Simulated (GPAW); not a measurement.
# BaF2 (Frankdicksonite): what the settings do to the optical spectrum

How far do the settings move the optical read-outs of BaF2 (Frankdicksonite)?

Main program and level: GPAW 26.7.0; DFT, PBE, plane-wave PAW (GPAW data sets), scalar-relativistic, RPA, optical limit.

**1. Set-up**

The structure is cubic, space group Fm-3m (No. 225). The conventional cell has a = 6.200 Å, b = 6.200 Å, c = 6.200 Å, α = 90.00°, β = 90.00°, γ = 90.00°. Nearest to Ba lie 8 F at 2.68 Å. Nearest to F lie 4 Ba at 2.68 Å. Farther neighbours and most contacts between anions are not listed.

Coordinates:

```
Ba F
1.0
     0.00000    3.10005    3.10005
     3.10005    0.00000    3.10005
     3.10005    3.10005    0.00000
Ba F
1 2
Direct
  0.00000 0.00000 0.00000
  0.75000 0.75000 0.75000
  0.25000 0.25000 0.25000
```

**2. Bands for the response**

At the fixed density, many empty bands are solved on the mesh of the response, since the spectrum sums over them.

This step: DFT, PBE, plane-wave PAW (GPAW data sets), scalar-relativistic, bands at fixed density (GPAW 26.7.0).

The input, nscf.py:

```python
from ase.dft.bandgap import bandgap
from gpaw import GPAW, FermiDirac

calc = GPAW('gs.gpw').fixed_density(kpts={'size': (9, 9, 9), 'gamma': True}, nbands=52, convergence={'bands': 46},
                                    occupations=FermiDirac(0.001), txt='nscf.txt')
print('gap (eV)', bandgap(calc, output=None)[0])
print('direct gap (eV)', bandgap(calc, direct=True, output=None)[0])
print('top band over the Fermi level (eV)', min(calc.get_eigenvalues(kpt=k)[45] for k in range(len(calc.get_ibz_k_points()))) - calc.get_fermi_level())
calc.write('full.gpw', mode='all')
```

Launch:

```console
$ OMP_NUM_THREADS=1 python nscf.py
```

Numbers of over 12 decimals in the logs are rounded to 6 here.

Log:

```text
Diagonalizing LCAO Hamiltonian
Converting LCAO to pw mode
convergence criteria:
- Maximum integral of absolute [eigenst]ate change: 4e-08 eV^2 / valence electron
maximum number of iterations: 150

SCF iterations
|iter     |      energy | eigst |  dens |
|iter:   1||             | +3.71 |       |
|iter:   2||             | +2.44 |       |
|iter:   3||             | +1.50 |       |
[...]
|iter:  16||             | -7.21 |       |
|iter:  17||             | -7.36 |       |
|iter:  18||             | -7.57c|       |
SCF steps: 18
  __  _  _
 | _ |_)|_||  |
 |__||  | ||/\| - 26.7.0

Versions:
  Python: 3.12.14
  ASE:    3.29.0
  Numpy:  2.5.5
  Scipy:  1.18.1
  Libxc:  7.0.0

Input parameters:
  mode=PW(ecut=550.0),
  convergence={'bands': 46},
  gpts=array([24, 24, 24]),
  kpts=MonkhorstPack(size=(9, 9, 9), gamma=True),
  maxiter=150,
  nbands=52,
  occupations=Occupations(name='fermi-dirac', width=0.001, fixmagmom=False),
  parallel={},
  xc=XC(name='PBE')

--- standard output ---
gap (eV) 6.778602
direct gap (eV) 6.865469
top band over the Fermi level (eV) 35.079457
```

Elapsed: 90 s, on 1 thread of Arm Neoverse V1, shared host; peak memory 0.22 GiB.

This step gave:

- gap on the k-mesh: 6.779 eV
- direct gap on the mesh: 6.865 eV

**3. Dielectric function, RPA**

Local fields let the induced charge screen the field inside the cell, which as a rule lowers ε, most along directions where the density is uneven.

This step: DFT, PBE, plane-wave PAW (GPAW data sets), scalar-relativistic, RPA, optical limit (GPAW 26.7.0).

The input, df.py:

```python
from gpaw.response.df import DielectricFunction

df = DielectricFunction('full.gpw', frequencies={'type': 'nonlinear', 'domega0': 0.03, 'omega2': 8},
                        ecut=70,
                        eta=0.12,
                        nbands=46,
                        txt='df.txt')
for direction in ['x']:
    df.get_dielectric_function(xc='RPA', direction=direction, filename=f'df_{direction}.csv')
```

Launch:

```console
$ OMP_NUM_THREADS=1 python df.py
```

Log:

```text
Using integrator: PointIntegrator
NonLinearFrequencyDescriptor(from 0.000 to 62.602 eV, 493 points)
Nonperiodic BCs:  [False False False]
Using integrator: PointIntegrator
NonLinearFrequencyDescriptor(from 0.000 to 62.602 eV, 493 points)
Nonperiodic BCs:  [False False False]

Calculating chi0 body with:
    Ground state adapter containing:
    Number of spins: 1
    Number of kpoints: 729
    Number of irreducible kpoints: 35
    Number of completely occupied states: 12
    Number of partially occupied states: 12

    Linear response parametrization:
    q_c: [0.0, 0.0, 0.0]
[...]
Calculating chi0 optical extensions with:
    Ground state adapter containing:
    Number of spins: 1
    Number of kpoints: 729
    Number of irreducible kpoints: 35
    Number of completely occupied states: 12
    Number of partially occupied states: 12

    Linear response parametrization:
    Number of frequency points: 493
    Planewave cutoff: 70.0
    Number of bands: 46
    Number of planewaves: 65
    Broadening (eta): 0.12
Integrating chi0 head and wings.

Symmetries of q_c:
    Direct symmetries (Uq -> q): 48
    Indirect symmetries (TUq -> q): 0
In total 48 allowed symmetries.

35 groups of equivalent kpoints. 95.198903% reduction.

Integral kind: spectral function wings
```

Wall time 13 s (1 thread); peak memory 0.32 GiB.

Read-outs, printed or worked out from the files:

- electronic dielectric constant ε∞, mean over x, y and z (by symmetry where fewer were run): 2.251
- main peak of Im epsilon, first axis: 9.796 eV

The Im ε, E ∥ x has structure finer than the step of the table below, so its rows give means over 0.5 eV, whole bins alone (the curve runs from 0 to 14.0 eV). Peaks (eV: height): 9.82: 3.82, 11.87: 2.48.

Values under the direct gap are tails of Lorentzian lines. The Im ε, E ∥ x by photon energy; means over each step:

```csv
photon energy (eV),"Im ε, E ∥ x"
0.5,0.00100
1.0,0.00204
1.5,0.00313
2.0,0.00432
2.5,0.00567
3.0,0.00722
3.5,0.00908
4.0,0.0114
4.5,0.0144
5.0,0.0184
5.5,0.0244
6.0,0.0345
6.5,0.0602
7.0,0.222
7.5,0.452
8.0,0.788
8.5,1.01
9.0,1.60
9.5,3.13
10.0,3.35
10.5,3.03
11.0,2.05
11.5,1.63
12.0,2.19
12.5,1.34
13.0,0.599
13.5,0.376
```

**4. Scissors of 2 eV**

The gap is opened by hand; the transitions move up and the static response falls.

df.py, as its differences from that of step 3:

```diff
@@ -6,2 +6,3 @@
                         nbands=46,
+                        eshift=2,
                         txt='df.txt')
```

Launch:

```console
$ OMP_NUM_THREADS=1 python df.py
```

Log:

```text
Using integrator: PointIntegrator
NonLinearFrequencyDescriptor(from 0.000 to 62.602 eV, 493 points)
Nonperiodic BCs:  [False False False]
Using integrator: PointIntegrator
NonLinearFrequencyDescriptor(from 0.000 to 62.602 eV, 493 points)
Nonperiodic BCs:  [False False False]

Calculating chi0 body with:
    Ground state adapter containing:
    Number of spins: 1
    Number of kpoints: 729
    Number of irreducible kpoints: 35
    Number of completely occupied states: 12
    Number of partially occupied states: 12

    Linear response parametrization:
    q_c: [0.0, 0.0, 0.0]
[...]
Calculating chi0 optical extensions with:
    Ground state adapter containing:
    Number of spins: 1
    Number of kpoints: 729
    Number of irreducible kpoints: 35
    Number of completely occupied states: 12
    Number of partially occupied states: 12

    Linear response parametrization:
    Number of frequency points: 493
    Planewave cutoff: 70.0
    Number of bands: 46
    Number of planewaves: 65
    Broadening (eta): 0.12
Integrating chi0 head and wings.

Symmetries of q_c:
    Direct symmetries (Uq -> q): 48
    Indirect symmetries (TUq -> q): 0
In total 48 allowed symmetries.

35 groups of equivalent kpoints. 95.198903% reduction.

Integral kind: spectral function wings
```

Run time: 13 s. Hardware: 1 thread; peak memory 0.32 GiB.

This step gave:

| Quantity | Value |
| --- | --- |
| electronic dielectric constant ε∞, mean over x, y and z (by symmetry where fewer were run) | 2.094 |
| main peak of Im epsilon, first axis | 11.75 eV |

The Im ε has structure finer than the step of the table below, so its rows give means over 0.25 eV, whole bins alone (the curve runs from 0 to 14.0 eV). Peaks (eV: height): base run 9.820: 3.82, 11.866: 2.48; scissors of 2 eV 11.710: 3.83.

The runs together. Im ε against photon energy; means over each step:

```csv
photon energy (eV),base run,scissors of 2 eV
0.25,5.0e-4,3.0e-4
0.50,0.00100,6.0e-4
0.75,0.00151,9.0e-4
1.00,0.00203,0.00121
1.25,0.00257,0.00153
1.50,0.00313,0.00185
1.75,0.00371,0.00218
2.00,0.00432,0.00252
2.25,0.00497,0.00288
2.50,0.00566,0.00324
2.75,0.00640,0.00363
3.00,0.00721,0.00404
3.25,0.00809,0.00447
3.50,0.00906,0.00493
3.75,0.0101,0.00543
4.00,0.0114,0.00595
4.25,0.0127,0.00652
4.50,0.0143,0.00715
4.75,0.0162,0.00782
5.00,0.0183,0.00856
5.25,0.0210,0.00939
5.50,0.0243,0.0103
5.75,0.0285,0.0113
6.00,0.0341,0.0125
6.25,0.0425,0.0138
6.50,0.0574,0.0154
6.75,0.0973,0.0172
7.00,0.203,0.0194
7.25,0.356,0.0219
7.50,0.415,0.0252
7.75,0.683,0.0294
8.00,0.747,0.0350
8.25,0.971,0.0434
8.50,0.955,0.0583
8.75,1.23,0.0987
9.00,1.59,0.205
9.25,2.08,0.356
9.50,3.21,0.415
9.75,3.79,0.684
10.00,3.28,0.751
10.25,3.14,0.970
10.50,3.06,0.960
10.75,2.60,1.23
11.00,2.00,1.60
11.25,1.67,2.09
11.50,1.50,3.20
11.75,2.14,3.80
12.00,2.28,3.30
12.25,1.74,3.14
12.50,1.36,3.07
12.75,0.919,2.60
13.00,0.591,2.02
13.25,0.379,1.67
13.50,0.367,1.53
13.75,0.455,2.14
```

ε∞ goes from 2.25 to 2.09 and the main peak goes from 9.80 to 11.7 eV, at about the same cost with the bands' step included (this step alone took 13 s, against 13 s).

**5. Scissors of 3 eV**

A scissors shift moves all empty bands up rigidly, as a cheap stand-in for the quasiparticle correction.

df.py, as its differences from that of step 4:

```diff
@@ -6,3 +6,3 @@
                         nbands=46,
-                        eshift=2,
+                        eshift=3,
                         txt='df.txt')
```

Launch:

```console
$ OMP_NUM_THREADS=1 python df.py
```

Log:

```text
Using integrator: PointIntegrator
NonLinearFrequencyDescriptor(from 0.000 to 62.602 eV, 493 points)
Nonperiodic BCs:  [False False False]
Using integrator: PointIntegrator
NonLinearFrequencyDescriptor(from 0.000 to 62.602 eV, 493 points)
Nonperiodic BCs:  [False False False]

Calculating chi0 body with:
    Ground state adapter containing:
    Number of spins: 1
    Number of kpoints: 729
    Number of irreducible kpoints: 35
    Number of completely occupied states: 12
    Number of partially occupied states: 12

    Linear response parametrization:
    q_c: [0.0, 0.0, 0.0]
[...]
Calculating chi0 optical extensions with:
    Ground state adapter containing:
    Number of spins: 1
    Number of kpoints: 729
    Number of irreducible kpoints: 35
    Number of completely occupied states: 12
    Number of partially occupied states: 12

    Linear response parametrization:
    Number of frequency points: 493
    Planewave cutoff: 70.0
    Number of bands: 46
    Number of planewaves: 65
    Broadening (eta): 0.12
Integrating chi0 head and wings.

Symmetries of q_c:
    Direct symmetries (Uq -> q): 48
    Indirect symmetries (TUq -> q): 0
In total 48 allowed symmetries.

35 groups of equivalent kpoints. 95.198903% reduction.

Integral kind: spectral function wings
```

Elapsed: 13 s, on 1 thread; peak memory 0.32 GiB.

Read-outs, printed or worked out from the files:

| Quantity | Value |
| --- | --- |
| electronic dielectric constant ε∞, mean over x, y and z (by symmetry where fewer were run) | 2.031 |
| main peak of Im epsilon, first axis | 12.80 eV |

The Im ε has structure finer than the step of the table below, so its rows give means over 0.25 eV, whole bins alone (the curve runs from 0 to 14.0 eV). Peaks (eV: height): base run 9.820: 3.82, 11.866: 2.48; scissors of 3 eV 12.833: 3.83.

The runs together. Table of Im ε by photon energy; means over each step:

| photon energy (eV) | base run | scissors of 3 eV |
| --- | --- | --- |
| 0.25 | 5.0e-4 | 2.4e-4 |
| 0.50 | 0.00100 | 4.8e-4 |
| 0.75 | 0.00151 | 7.2e-4 |
| 1.00 | 0.00203 | 9.7e-4 |
| 1.25 | 0.00257 | 0.00122 |
| 1.50 | 0.00313 | 0.00148 |
| 1.75 | 0.00371 | 0.00174 |
| 2.00 | 0.00432 | 0.00200 |
| 2.25 | 0.00497 | 0.00228 |
| 2.50 | 0.00566 | 0.00257 |
| 2.75 | 0.00640 | 0.00287 |
| 3.00 | 0.00721 | 0.00318 |
| 3.25 | 0.00809 | 0.00350 |
| 3.50 | 0.00906 | 0.00385 |
| 3.75 | 0.0101 | 0.00421 |
| 4.00 | 0.0114 | 0.00459 |
| 4.25 | 0.0127 | 0.00500 |
| 4.50 | 0.0143 | 0.00544 |
| 4.75 | 0.0162 | 0.00592 |
| 5.00 | 0.0183 | 0.00642 |
| 5.25 | 0.0210 | 0.00698 |
| 5.50 | 0.0243 | 0.00758 |
| 5.75 | 0.0285 | 0.00824 |
| 6.00 | 0.0341 | 0.00897 |
| 6.25 | 0.0425 | 0.00978 |
| 6.50 | 0.0574 | 0.0107 |
| 6.75 | 0.0973 | 0.0117 |
| 7.00 | 0.203 | 0.0129 |
| 7.25 | 0.356 | 0.0142 |
| 7.50 | 0.415 | 0.0157 |
| 7.75 | 0.683 | 0.0175 |
| 8.00 | 0.747 | 0.0197 |
| 8.25 | 0.971 | 0.0223 |
| 8.50 | 0.955 | 0.0255 |
| 8.75 | 1.23 | 0.0297 |
| 9.00 | 1.59 | 0.0353 |
| 9.25 | 2.08 | 0.0437 |
| 9.50 | 3.21 | 0.0585 |
| 9.75 | 3.79 | 0.0990 |
| 10.00 | 3.28 | 0.206 |
| 10.25 | 3.14 | 0.357 |
| 10.50 | 3.06 | 0.420 |
| 10.75 | 2.60 | 0.680 |
| 11.00 | 2.00 | 0.752 |
| 11.25 | 1.67 | 0.971 |
| 11.50 | 1.50 | 0.961 |
| 11.75 | 2.14 | 1.23 |
| 12.00 | 2.28 | 1.60 |
| 12.25 | 1.74 | 2.10 |
| 12.50 | 1.36 | 3.21 |
| 12.75 | 0.919 | 3.78 |
| 13.00 | 0.591 | 3.31 |
| 13.25 | 0.379 | 3.14 |
| 13.50 | 0.367 | 3.07 |
| 13.75 | 0.455 | 2.61 |

ε∞ goes from 2.25 to 2.03 and the main peak goes from 9.80 to 12.8 eV, at about the same cost with the bands' step included (this step alone took 13 s, against 13 s).

**6. ALDA kernel**

ALDA on top of RPA lets exchange and correlation respond too.

This step: DFT, PBE, plane-wave PAW (GPAW data sets), scalar-relativistic, linear-response TDDFT with the ALDA kernel, optical limit (GPAW 26.7.0).

The input, df.py:

```python
from gpaw.response.df import DielectricFunction

df = DielectricFunction('full.gpw', frequencies={'type': 'nonlinear', 'domega0': 0.03, 'omega2': 8},
                        ecut=70,
                        eta=0.12,
                        nbands=46,
                        txt='df.txt')
for direction in ['x']:
    df.get_dielectric_function(xc='ALDA', direction=direction, filename=f'df_{direction}.csv')
```

Launch:

```console
$ OMP_NUM_THREADS=1 python df.py
```

Log:

```text
Using integrator: PointIntegrator
NonLinearFrequencyDescriptor(from 0.000 to 62.602 eV, 493 points)
Nonperiodic BCs:  [False False False]
Using integrator: PointIntegrator
NonLinearFrequencyDescriptor(from 0.000 to 62.602 eV, 493 points)
Nonperiodic BCs:  [False False False]

Calculating chi0 body with:
    Ground state adapter containing:
    Number of spins: 1
    Number of kpoints: 729
    Number of irreducible kpoints: 35
    Number of completely occupied states: 12
    Number of partially occupied states: 12

    Linear response parametrization:
    q_c: [0.0, 0.0, 0.0]
[...]
Calculating chi0 optical extensions with:
    Ground state adapter containing:
    Number of spins: 1
    Number of kpoints: 729
    Number of irreducible kpoints: 35
    Number of completely occupied states: 12
    Number of partially occupied states: 12

    Linear response parametrization:
    Number of frequency points: 493
    Planewave cutoff: 70.0
    Number of bands: 46
    Number of planewaves: 65
    Broadening (eta): 0.12
Integrating chi0 head and wings.

Symmetries of q_c:
    Direct symmetries (Uq -> q): 48
    Indirect symmetries (TUq -> q): 0
In total 48 allowed symmetries.

35 groups of equivalent kpoints. 95.198903% reduction.

Integral kind: spectral function wings
```

Wall time 16 s (1 thread); peak memory 0.96 GiB.

Read-outs, printed or worked out from the files:

- electronic dielectric constant ε∞, mean over x, y and z (by symmetry where fewer were run): 2.308
- main peak of Im epsilon, first axis: 9.625 eV

The Im ε has structure finer than the step of the table below, so its rows give means over 0.5 eV, whole bins alone (the curve runs from 0 to 14.0 eV). Peaks (eV: height): base run 9.82: 3.82, 11.87: 2.48; ALDA kernel 9.62: 4.12, 11.87: 2.53.

The runs together. Table of Im ε by photon energy; means over each step:

| photon energy (eV) | base run | ALDA kernel |
| --- | --- | --- |
| 0.5 | 0.00100 | 0.00107 |
| 1.0 | 0.00204 | 0.00217 |
| 1.5 | 0.00313 | 0.00334 |
| 2.0 | 0.00432 | 0.00461 |
| 2.5 | 0.00567 | 0.00605 |
| 3.0 | 0.00722 | 0.00772 |
| 3.5 | 0.00908 | 0.00973 |
| 4.0 | 0.0114 | 0.0122 |
| 4.5 | 0.0144 | 0.0155 |
| 5.0 | 0.0184 | 0.0199 |
| 5.5 | 0.0244 | 0.0266 |
| 6.0 | 0.0345 | 0.0379 |
| 6.5 | 0.0602 | 0.0675 |
| 7.0 | 0.222 | 0.258 |
| 7.5 | 0.452 | 0.537 |
| 8.0 | 0.788 | 0.930 |
| 8.5 | 1.01 | 1.16 |
| 9.0 | 1.60 | 1.83 |
| 9.5 | 3.13 | 3.50 |
| 10.0 | 3.35 | 3.29 |
| 10.5 | 3.03 | 2.89 |
| 11.0 | 2.05 | 1.91 |
| 11.5 | 1.63 | 1.64 |
| 12.0 | 2.19 | 2.20 |
| 12.5 | 1.34 | 1.29 |
| 13.0 | 0.599 | 0.575 |
| 13.5 | 0.376 | 0.374 |

ε∞ goes from 2.25 to 2.31 and the main peak goes from 9.80 to 9.62 eV, at about the same cost with the bands' step included (this step alone took 16 s, against 13 s).

**7. ALDA kernel with scissors of 0.5 eV**

The adiabatic LDA kernel adds short-range exchange and correlation to the response; in crystals it binds no excitons.

df.py, as its differences from that of step 6:

```diff
@@ -6,2 +6,3 @@
                         nbands=46,
+                        eshift=0.5,
                         txt='df.txt')
```

Launch:

```console
$ OMP_NUM_THREADS=1 python df.py
```

Log:

```text
Using integrator: PointIntegrator
NonLinearFrequencyDescriptor(from 0.000 to 62.602 eV, 493 points)
Nonperiodic BCs:  [False False False]
Using integrator: PointIntegrator
NonLinearFrequencyDescriptor(from 0.000 to 62.602 eV, 493 points)
Nonperiodic BCs:  [False False False]

Calculating chi0 body with:
    Ground state adapter containing:
    Number of spins: 1
    Number of kpoints: 729
    Number of irreducible kpoints: 35
    Number of completely occupied states: 12
    Number of partially occupied states: 12

    Linear response parametrization:
    q_c: [0.0, 0.0, 0.0]
[...]
Calculating chi0 optical extensions with:
    Ground state adapter containing:
    Number of spins: 1
    Number of kpoints: 729
    Number of irreducible kpoints: 35
    Number of completely occupied states: 12
    Number of partially occupied states: 12

    Linear response parametrization:
    Number of frequency points: 493
    Planewave cutoff: 70.0
    Number of bands: 46
    Number of planewaves: 65
    Broadening (eta): 0.12
Integrating chi0 head and wings.

Symmetries of q_c:
    Direct symmetries (Uq -> q): 48
    Indirect symmetries (TUq -> q): 0
In total 48 allowed symmetries.

35 groups of equivalent kpoints. 95.198903% reduction.

Integral kind: spectral function wings
```

Wall time 16 s (1 thread); peak memory 0.96 GiB.

This step gave:

| Quantity | Value |
| --- | --- |
| electronic dielectric constant ε∞, mean over x, y and z (by symmetry where fewer were run) | 2.261 |
| main peak of Im epsilon, first axis | 10.12 eV |

[end of part 1 of 2]

[Machine, clock and banner lines and Python warnings are left out of the logs.]

[Logs are printed without paths, hosts, clocks, repeated set-up lines and the standing remarks that a program may print on its own settings, such as how far it seeks lower states.]

[Hosts, paths, dates, database ids (printed as entryN), source tags and the programs' standing remarks are cut or masked in the printed files.]
